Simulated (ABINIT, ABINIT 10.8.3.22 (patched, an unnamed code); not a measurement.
**How the form of the self-energy moves the gap of CsI (Pm-3m)**

Aim: compare treatments of exchange, screening and correlation for the gap of CsI (Pm-3m).

Calculated with ABINIT 10.8.3.22 (patched build); LDA and many-body steps on it, plane waves.

### Step 1. Set-up

It takes space group Pm-3m (No. 221, cubic). Conventional cell: a = 4.567 Å, b = 4.567 Å, c = 4.567 Å, α = 90.00°, β = 90.00°, γ = 90.00°. Nearest to Cs lie 8 I at 3.95 Å. Nearest to I lie 8 Cs at 3.95 Å. Farther neighbours and most contacts between anions are not listed.

The cell and positions come from the Crystallography Open Database and are kept as given unless a step says otherwise. Spin-orbit coupling is left out unless a step names it.

### Step 2. Empty states on the mesh, 2×2×2 mesh, 178 bands

This step: ABINIT 10.8.3.22 (patched build); DFT, LDA, plane waves, norm-conserving pseudopotentials.

The sums over transitions need many empty states on a uniform mesh; this step solves for them.

File run.abi:

```
acell 3*1.0 Angstrom
rprim 
  4.566700000000 0.000000000000 0.000000000000
  0.000000000000 4.566700000000 0.000000000000
  0.000000000000 0.000000000000 4.566700000000
ntypat 2
znucl 55 53
natom 2
typat 1 2
xred 
  0.000000000000 0.000000000000 0.000000000000
  0.500000000000 0.500000000000 0.500000000000
pp_dirpath "pseudos"
pseudos "Cs.upf, I.upf"
ecut 31
ngkpt 2 2 2
nshiftk 1
shiftk 0 0 0
kptopt 1
chksymbreak 0
iscf -2
irdden 1
istwfk *1
nband 178
nbdbuf 16
tolwfr 1e-09
nstep 60
prtvol 0
indata_prefix "in"
outdata_prefix "out"
tmpdata_prefix "tmp"
```

Launch:

```bash
$ abinit run.abi > log
```

Numbers of over 12 decimals in the logs are rounded to 6 here.

The program printed:

```text
.Version 10.8.3.22 of ABINIT. v10.8.2 released Aug 2026.

 Symmetries : space group Pm -3 m (#221); Bravais cP (primitive cubic)
[... echo of the input left out ...]
== DATASET  1 ==================================================================
-   mpi_nproc: 1, omp_nthreads: -1 (-1 if OMP is not activated)

--- !DatasetInfo
iteration_state: {dtset: 1, }
dimensions: {natom: 2, nkpt: 4, mband: 178, nsppol: 1, nspinor: 1, nspden: 1, mpw: 5400, }
cutoff_energies: {ecut:  31.0, pawecutdg:  -1.0, }
[...]
2.68706    2.68706    2.68706    2.72867    2.72867    2.72867    2.73303    2.73303
   2.74243    2.77206    2.77206    2.78217    2.78217    2.78217    2.81595    2.81595
   2.81596    2.88314
 prteigrs : prtvol=0 or 1, do not print more k-points.

== END DATASET(S) ==============================================================
================================================================================

 -outvars: echo values of variables after computation  --------
            nband         178
             nkpt           4
          spgroup         221
 [... the other variables as echoed above ...]

 Calculation completed.
```

Run time: 2.3 min. Hardware: 1 MPI rank of Arm Neoverse V1, shared host; peak memory 0.14 GiB.

This step gave:

* gap: 3.524 eV
* k of the valence top: 0.5, 0.5, 0
* k of the conduction bottom: 0, 0, 0
* least direct gap: 3.612 eV
* k points computed: 4
* lowest point of the top converged band, above the valence top: 71.8971 eV

On this mesh the gap is 3.524 eV.

The density comes from a self-consistent run that is not shown.

### Step 3. Screening, 2×2×2 mesh, 71 bands, screening to 114.3 eV

The RPA dielectric matrix is built and inverted for each q.

This step: RPA screening on LDA, plane waves, norm-conserving pseudopotentials.

run.abi, as its differences from that of step 2:

```diff
@@ -20,10 +20,11 @@
 chksymbreak 0
-iscf -2
-irdden 1
 istwfk *1
-nband 178
-nbdbuf 16
-tolwfr 1e-09
-nstep 60
-prtvol 0
+occopt 1
+irdwfk 1
+optdriver 3
+nband 71
+ecuteps 4.2
+inclvkb 2
+awtr 1
+symchi 1
 indata_prefix "in"
```

Launch:

```bash
$ abinit run.abi > log
```

The program printed:

```text
.Version 10.8.3.22 of ABINIT. v10.8.2 released Aug 2026.

 Symmetries : space group Pm -3 m (#221); Bravais cP (primitive cubic)
[... echo of the input left out ...]
== DATASET  1 ==================================================================
-   mpi_nproc: 1, omp_nthreads: -1 (-1 if OMP is not activated)

--- !DatasetInfo
iteration_state: {dtset: 1, }
dimensions: {natom: 2, nkpt: 4, mband: 71, nsppol: 1, nspinor: 1, nspden: 1, mpw: 5400, }
cutoff_energies: {ecut:  31.0, pawecutdg:  -1.0, }
electrons: {nelect:   1.60000000E+01, charge:   0.00000000E+00, occopt:   1.00000000E+00, tsmear:   1.00000000E-02, }

 SCREENING: Calculation of the susceptibility and dielectric matrices

 Based on a program developped by R.W. Godby, V. Olevano, G. Onida, and L. Reining.
 Incorporated in ABINIT by V. Olevano, G.-M. Rignanese, and M. Torrent.
.Using double precision arithmetic ; gwpc =  8

[... cell and pseudopotentials left out ...]
--------------------------------------------------------------------------------

 ==== K-mesh for the wavefunctions ====
 Number of points in the irreducible wedge :     4
[... list of points left out ...]
 Together with 48 symmetry operations and time-reversal symmetry
 yields     8 points in the full Brillouin Zone.

 ==== Q-mesh for the screening function ====
 Number of points in the irreducible wedge :     4
[... list of points left out ...]
 Together with 48 symmetry operations and time-reversal symmetry
 yields     8 points in the full Brillouin Zone.

 setmesh: FFT mesh size selected  =    30x   30x   30
          total number of points  =        27000

 vcoul_init : cutoff-mode = AUXILIARY_FUNCTION
 q-points for optical limit:   1
     1)      0.000010    0.000020    0.000030

- screening: taking advantage of time-reversal symmetry
- Maximum band index for partially occupied states nbvw = 8
- Remaining bands to be divided among processors   nbcw = 63
- Number of bands treated by each node ~63

 Number of electrons calculated from density =   16.0000; Expected =   16.0000
 average of density, n =  0.024895
 r_s =    2.1245
 omega_plasma =   15.2200 [eV]

 calculating chi0 at frequencies [eV] :
  1    0.000000E+00    0.000000E+00
  2    0.000000E+00    1.521996E+01

--------------------------------------------------------------------------------
  q-point number  1        q = ( 0.000000, 0.000000, 0.000000) [r.l.u.]
--------------------------------------------------------------------------------
[... chi0 elements left out ...]
 For q-point:  0.000010 0.000020 0.000030
  dielectric constant =   4.1961
  dielectric constant without local fields =   5.0159

  Average fulfillment of the sum rule on Im[epsilon] for q-point    1 :     77.36  [%]
[... wings left out ...]
  q-point number  2        q = ( 0.500000, 0.000000, 0.000000) [r.l.u.]
--------------------------------------------------------------------------------
[... chi0 elements left out ...]
  Average fulfillment of the sum rule on Im[epsilon] for q-point    2 :     89.29  [%]

 [... 2 further q-points ...]
```

Run time: 11 s. Hardware: 1 MPI rank; peak memory 0.23 GiB.

Numbers from this step:

```
ε∞ with local fields, on this mesh, along the program's q direction : 4.196
the same without local fields                                       : 5.016
plasma frequency                                                    : 15.22 eV
plane waves in the screening matrix                                 : 251
```

Local fields lower ε∞ by 16 %. On a Γ-centred mesh this coarse the value itself is usually too large, while a short band sum pulls it down.

### Step 4. G0W0, Godby-Needs plasmon pole

The self-energy is evaluated for the states that the input lists, and the levels follow from it, in one-shot runs by the linearised quasiparticle equation.

This step: G0W0 on LDA, plane waves, norm-conserving pseudopotentials.

run.abi, as its differences from that of step 3:

```diff
@@ -23,8 +23,17 @@
 irdwfk 1
-optdriver 3
+optdriver 4
 nband 71
+gwcalctyp 0
+ecutsigx 31
+symsigma 1
+nkptgw 2
+kptgw 
+  0.5000000000 0.5000000000 0.0000000000
+  0.0000000000 0.0000000000 0.0000000000
+bdgw 
+  6 10
+  6 11
 ecuteps 4.2
-inclvkb 2
-awtr 1
-symchi 1
+irdscr 1
+ppmodel 1
 indata_prefix "in"
```

Launch:

```bash
$ abinit run.abi > log
```

The program printed:

```text
.Version 10.8.3.22 of ABINIT. v10.8.2 released Aug 2026.

 Symmetries : space group Pm -3 m (#221); Bravais cP (primitive cubic)
[... echo of the input left out ...]
== DATASET  1 ==================================================================
-   mpi_nproc: 1, omp_nthreads: -1 (-1 if OMP is not activated)

--- !DatasetInfo
iteration_state: {dtset: 1, }
dimensions: {natom: 2, nkpt: 4, mband: 71, nsppol: 1, nspinor: 1, nspden: 1, mpw: 5400, }
cutoff_energies: {ecut:  31.0, pawecutdg:  -1.0, }
electrons: {nelect:   1.60000000E+01, charge:   0.00000000E+00, occopt:   1.00000000E+00, tsmear:   1.00000000E-02, }

 SIGMA: Calculation of the GW corrections

 Based on a program developped by R.W. Godby, V. Olevano, G. Onida, and L. Reining.
 Incorporated in ABINIT by V. Olevano, G.-M. Rignanese, and M. Torrent.
.Using double precision arithmetic ; gwpc =  8

[... cell and pseudopotentials left out ...]
--------------------------------------------------------------------------------

 ==== K-mesh for the wavefunctions ====
 Number of points in the irreducible wedge :     4
[... list of points left out ...]
 Together with 48 symmetry operations and time-reversal symmetry
 yields     8 points in the full Brillouin Zone.

 ==== Q-mesh for screening function ====
 Number of points in the irreducible wedge :     4
[... list of points left out ...]
 Together with 48 symmetry operations and time-reversal symmetry
 yields     8 points in the full Brillouin Zone.

 vcoul_init : cutoff-mode = AUXILIARY_FUNCTION
 q-points for optical limit:   1
     1)      0.000010    0.000020    0.000030
 setmesh: FFT mesh size selected  =    45x   45x   45
          total number of points  =        91125

 Number of electrons calculated from density =   16.0000; Expected =   16.0000
 average of density, n =  0.024895
 r_s =    2.1245
 omega_plasma =   15.2200 [eV]

 === KS Band Gaps ===
  >>>> For spin  1
   Minimum direct gap =   3.6119 [eV], located at k-point      :   0.0000  0.0000  0.0000
   Fundamental gap    =   3.5238 [eV], Top of valence bands at :   0.5000  0.5000  0.0000
                                       Bottom of conduction at :   0.0000  0.0000  0.0000
 SIGMA fundamental parameters:
 PLASMON POLE MODEL  1
 number of plane-waves for SigmaX                 5257
 number of plane-waves for SigmaC and W            251
 number of plane-waves for wavefunctions          5257
 number of bands                                    71
 number of independent spin polarizations            1
 number of spinorial components                      1
 number of k-points in IBZ                           4
 number of q-points in IBZ                           4
 number of symmetry operations                      48
 number of k-points in BZ                            8
 number of q-points in BZ                            8
 number of frequencies for dSigma/dE                 9
 frequency step for dSigma/dE [eV]                0.25
 number of omega for Sigma on real axis              0
 max omega for Sigma on real axis  [eV]           0.00
 zcut for avoiding poles [eV]                     0.10

 EPSILON^-1 parameters (SCR file):
 dimension of the eps^-1 matrix on file            251
 dimension of the eps^-1 matrix used               251
 number of plane-waves for wavefunctions          5257
 number of bands                                    71
 number of q-points in IBZ                           4
 number of frequencies                               2
 number of real frequencies                          1
 number of imag frequencies                          1

 matrix elements of self-energy operator (all in [eV])

 Perturbative Calculation

--- !SelfEnergy_ee
iteration_state: {dtset: 1, }
kpoint     : [   0.500,    0.500,    0.000, ]
spin       : 1
KS_gap     :    4.002
QP_gap     :    5.771
Delta_QP_KS:    1.769
data: !SigmaeeData |
     Band     E0 <VxcDFT>   SigX SigC(E0)      Z dSigC/dE  Sig(E)    E-E0       E
        6   0.350 -10.663 -13.698   1.959   0.800  -0.250 -11.524  -0.860  -0.510
        7   0.350 -10.663 -13.698   1.959   0.800  -0.250 -11.524  -0.860  -0.510
        8   1.222 -11.107 -14.121   2.022   0.800  -0.250 -11.901  -0.793   0.428
        9   5.224  -7.252  -2.994  -3.086   0.833  -0.201  -6.276   0.975   6.199
       10   5.954  -7.778  -3.378  -3.080   0.833  -0.201  -6.679   1.099   7.054

--- !SelfEnergy_ee
iteration_state: {dtset: 1, }
kpoint     : [   0.000,    0.000,    0.000, ]
spin       : 1
KS_gap     :    3.612
QP_gap     :    5.452
Delta_QP_KS:    1.840
data: !SigmaeeData |
     Band     E0 <VxcDFT>   SigX SigC(E0)      Z dSigC/dE  Sig(E)    E-E0       E
        6   1.133 -11.097 -14.092   1.998   0.801  -0.249 -11.895  -0.797   0.336
        7   1.133 -11.097 -14.092   1.998   0.801  -0.249 -11.895  -0.797   0.336
        8   1.133 -11.097 -14.092   1.998   0.801  -0.249 -11.895  -0.797   0.336
        9   4.745  -7.332  -2.931  -3.155   0.836  -0.196  -6.290   1.043   5.788
       10   5.209  -7.250  -3.012  -3.063   0.831  -0.203  -6.273   0.977   6.186
       11   5.209  -7.250  -3.012  -3.063   0.831  -0.203  -6.273   0.977   6.186

== END DATASET(S) ==============================================================
================================================================================

 -outvars: echo values of variables after computation  --------
           etotal      0.0000000000E+00
            nband          71
             nkpt           4
          spgroup         221
 [... the other variables as echoed above ...]

 Calculation completed.
```

Elapsed: 15 s, on 1 MPI rank; peak memory 0.24 GiB.

Numbers from this step:

- G0W0 gap on the points computed: 5.36 eV
- starting gap on the mesh: 3.524 eV
- k of the valence top: 0.5, 0.5, 0
- k of the conduction bottom: 0, 0, 0
- Z at the valence top: 0.8
- Z at the conduction bottom: 0.836
- least direct G0W0 gap on the computed points: 5.452 eV

The gap on the mesh goes from 3.52 eV to 5.36 eV, a correction of +1.84 eV.

### Step 5. G0W0, Hybertsen-Louie plasmon pole

run.abi, as its differences from that of step 4:

```diff
@@ -37,3 +37,3 @@
 irdscr 1
-ppmodel 1
+ppmodel 2
 indata_prefix "in"
```

Launch:

```bash
$ abinit run.abi > log
```

The program printed:

```text
.Version 10.8.3.22 of ABINIT. v10.8.2 released Aug 2026.

 Symmetries : space group Pm -3 m (#221); Bravais cP (primitive cubic)
[... echo of the input left out ...]
== DATASET  1 ==================================================================
-   mpi_nproc: 1, omp_nthreads: -1 (-1 if OMP is not activated)

--- !DatasetInfo
iteration_state: {dtset: 1, }
dimensions: {natom: 2, nkpt: 4, mband: 71, nsppol: 1, nspinor: 1, nspden: 1, mpw: 5400, }
cutoff_energies: {ecut:  31.0, pawecutdg:  -1.0, }
electrons: {nelect:   1.60000000E+01, charge:   0.00000000E+00, occopt:   1.00000000E+00, tsmear:   1.00000000E-02, }

 SIGMA: Calculation of the GW corrections

 Based on a program developped by R.W. Godby, V. Olevano, G. Onida, and L. Reining.
 Incorporated in ABINIT by V. Olevano, G.-M. Rignanese, and M. Torrent.
.Using double precision arithmetic ; gwpc =  8

[... cell and pseudopotentials left out ...]
--------------------------------------------------------------------------------

 ==== K-mesh for the wavefunctions ====
 Number of points in the irreducible wedge :     4
[... list of points left out ...]
 Together with 48 symmetry operations and time-reversal symmetry
 yields     8 points in the full Brillouin Zone.

 ==== Q-mesh for screening function ====
 Number of points in the irreducible wedge :     4
[... list of points left out ...]
 Together with 48 symmetry operations and time-reversal symmetry
 yields     8 points in the full Brillouin Zone.

 vcoul_init : cutoff-mode = AUXILIARY_FUNCTION
 q-points for optical limit:   1
     1)      0.000010    0.000020    0.000030
 setmesh: FFT mesh size selected  =    45x   45x   45
          total number of points  =        91125

 Number of electrons calculated from density =   16.0000; Expected =   16.0000
[...]
number of omega for Sigma on real axis              0
 max omega for Sigma on real axis  [eV]           0.00
 zcut for avoiding poles [eV]                     0.10

 EPSILON^-1 parameters (SCR file):
 dimension of the eps^-1 matrix on file            251
 dimension of the eps^-1 matrix used               251
 number of plane-waves for wavefunctions          5257
 number of bands                                    71
 number of q-points in IBZ                           4
 number of frequencies                               2
 number of real frequencies                          1
 number of imag frequencies                          1

 matrix elements of self-energy operator (all in [eV])

 Perturbative Calculation

--- !SelfEnergy_ee
iteration_state: {dtset: 1, }
kpoint     : [   0.500,    0.500,    0.000, ]
spin       : 1
KS_gap     :    4.002
QP_gap     :    5.826
Delta_QP_KS:    1.824
data: !SigmaeeData |
     Band     E0 <VxcDFT>   SigX SigC(E0)      Z dSigC/dE  Sig(E)    E-E0       E
        6   0.350 -10.663 -13.698   1.778   0.833  -0.201 -11.710  -1.046  -0.696
        7   0.350 -10.663 -13.698   1.778   0.833  -0.201 -11.710  -1.046  -0.696
        8   1.222 -11.107 -14.121   1.855   0.832  -0.202 -12.071  -0.964   0.258
[...]
--- !SelfEnergy_ee
iteration_state: {dtset: 1, }
kpoint     : [   0.000,    0.000,    0.000, ]
spin       : 1
KS_gap     :    3.612
QP_gap     :    5.516
Delta_QP_KS:    1.904
data: !SigmaeeData |
     Band     E0 <VxcDFT>   SigX SigC(E0)      Z dSigC/dE  Sig(E)    E-E0       E
[...]
10   5.209  -7.250  -3.012  -3.213   0.849  -0.178  -6.380   0.870   6.079
       11   5.209  -7.250  -3.012  -3.213   0.849  -0.178  -6.380   0.870   6.079

== END DATASET(S) ==============================================================
================================================================================

 -outvars: echo values of variables after computation  --------
           etotal      0.0000000000E+00
            nband          71
             nkpt           4
          spgroup         221
 [... the other variables as echoed above ...]

 Calculation completed.
```

The job ended after 15 s (1 MPI rank; peak memory 0.24 GiB).

This step gave:

```yaml
g0w0_gap_on_the_points_computed: 5.426 eV
starting_gap_on_the_mesh: 3.524 eV
k_of_the_valence_top: 0.5, 0.5, 0
k_of_the_conduction_bottom: 0, 0, 0
z_at_the_valence_top: 0.832
z_at_the_conduction_bottom: 0.851
least_direct_g0w0_gap_on_the_computed_points: 5.516 eV
```

Against G0W0 in ABINIT (2×2×2 mesh, 71 bands, screening to 114.3 eV, Godby-Needs plasmon pole), the gap moves by +0.066 eV.

### Step 6. G0W0, Engel-Farid plasmon pole

run.abi, as its differences from that of step 5:

```diff
@@ -37,3 +37,3 @@
 irdscr 1
-ppmodel 2
+ppmodel 4
 indata_prefix "in"
```

Launch:

```bash
$ abinit run.abi > log
```

The program printed:

```text
.Version 10.8.3.22 of ABINIT. v10.8.2 released Aug 2026.

 Symmetries : space group Pm -3 m (#221); Bravais cP (primitive cubic)
[... echo of the input left out ...]
== DATASET  1 ==================================================================
-   mpi_nproc: 1, omp_nthreads: -1 (-1 if OMP is not activated)

--- !DatasetInfo
iteration_state: {dtset: 1, }
dimensions: {natom: 2, nkpt: 4, mband: 71, nsppol: 1, nspinor: 1, nspden: 1, mpw: 5400, }
cutoff_energies: {ecut:  31.0, pawecutdg:  -1.0, }
[...]
Band     E0 <VxcDFT>   SigX SigC(E0)      Z dSigC/dE  Sig(E)    E-E0       E
[...]
10   5.209  -7.250  -3.012  -3.135   0.831  -0.203  -6.333   0.917   6.126
       11   5.209  -7.250  -3.012  -3.135   0.831  -0.203  -6.333   0.917   6.126

== END DATASET(S) ==============================================================
================================================================================

 -outvars: echo values of variables after computation  --------
           etotal      0.0000000000E+00
            nband          71
             nkpt           4
          spgroup         221
 [... the other variables as echoed above ...]

 Calculation completed.
```

Elapsed: 6.8 s, on 1 MPI rank; peak memory 0.24 GiB.

This step gave:

| Quantity | Value |
| --- | --- |
| G0W0 gap on the points computed | 5.375 eV |
| starting gap on the mesh | 3.524 eV |
| k of the valence top | 0.5, 0.5, 0 |
| k of the conduction bottom | 0, 0, 0 |
| least direct G0W0 gap on the computed points | 5.469 eV |

Against G0W0 in ABINIT (2×2×2 mesh, 71 bands, screening to 114.3 eV, Godby-Needs plasmon pole), the gap moves by +0.015 eV.

(Continued in part 2 of 2.)

[Paths, hosts, dates, memory and timing lines, banners, echoed tables and standing remarks are left out of the program output.]

[Logs are printed without paths, hosts, clocks, repeated set-up lines and the standing remarks that a program may print on its own settings, such as how far it seeks lower states.]

[Runs of the session that timed out or met a known fault of the program may be left out.]

[Hosts, paths, dates, database ids (printed as entryN), source tags and the programs' standing remarks are cut or masked in the printed files.]

[G0W0 gaps are taken among the corrected bands and points alone; a level outside them can change the order at an edge.]

[Where the unnamed code stands beside ABINIT at settings called matched, ABINIT's density can come from a denser mesh and the files from another edition; pairs whose starting gaps differed by over 0.03 eV were left out, so agreement reads better than it is.]
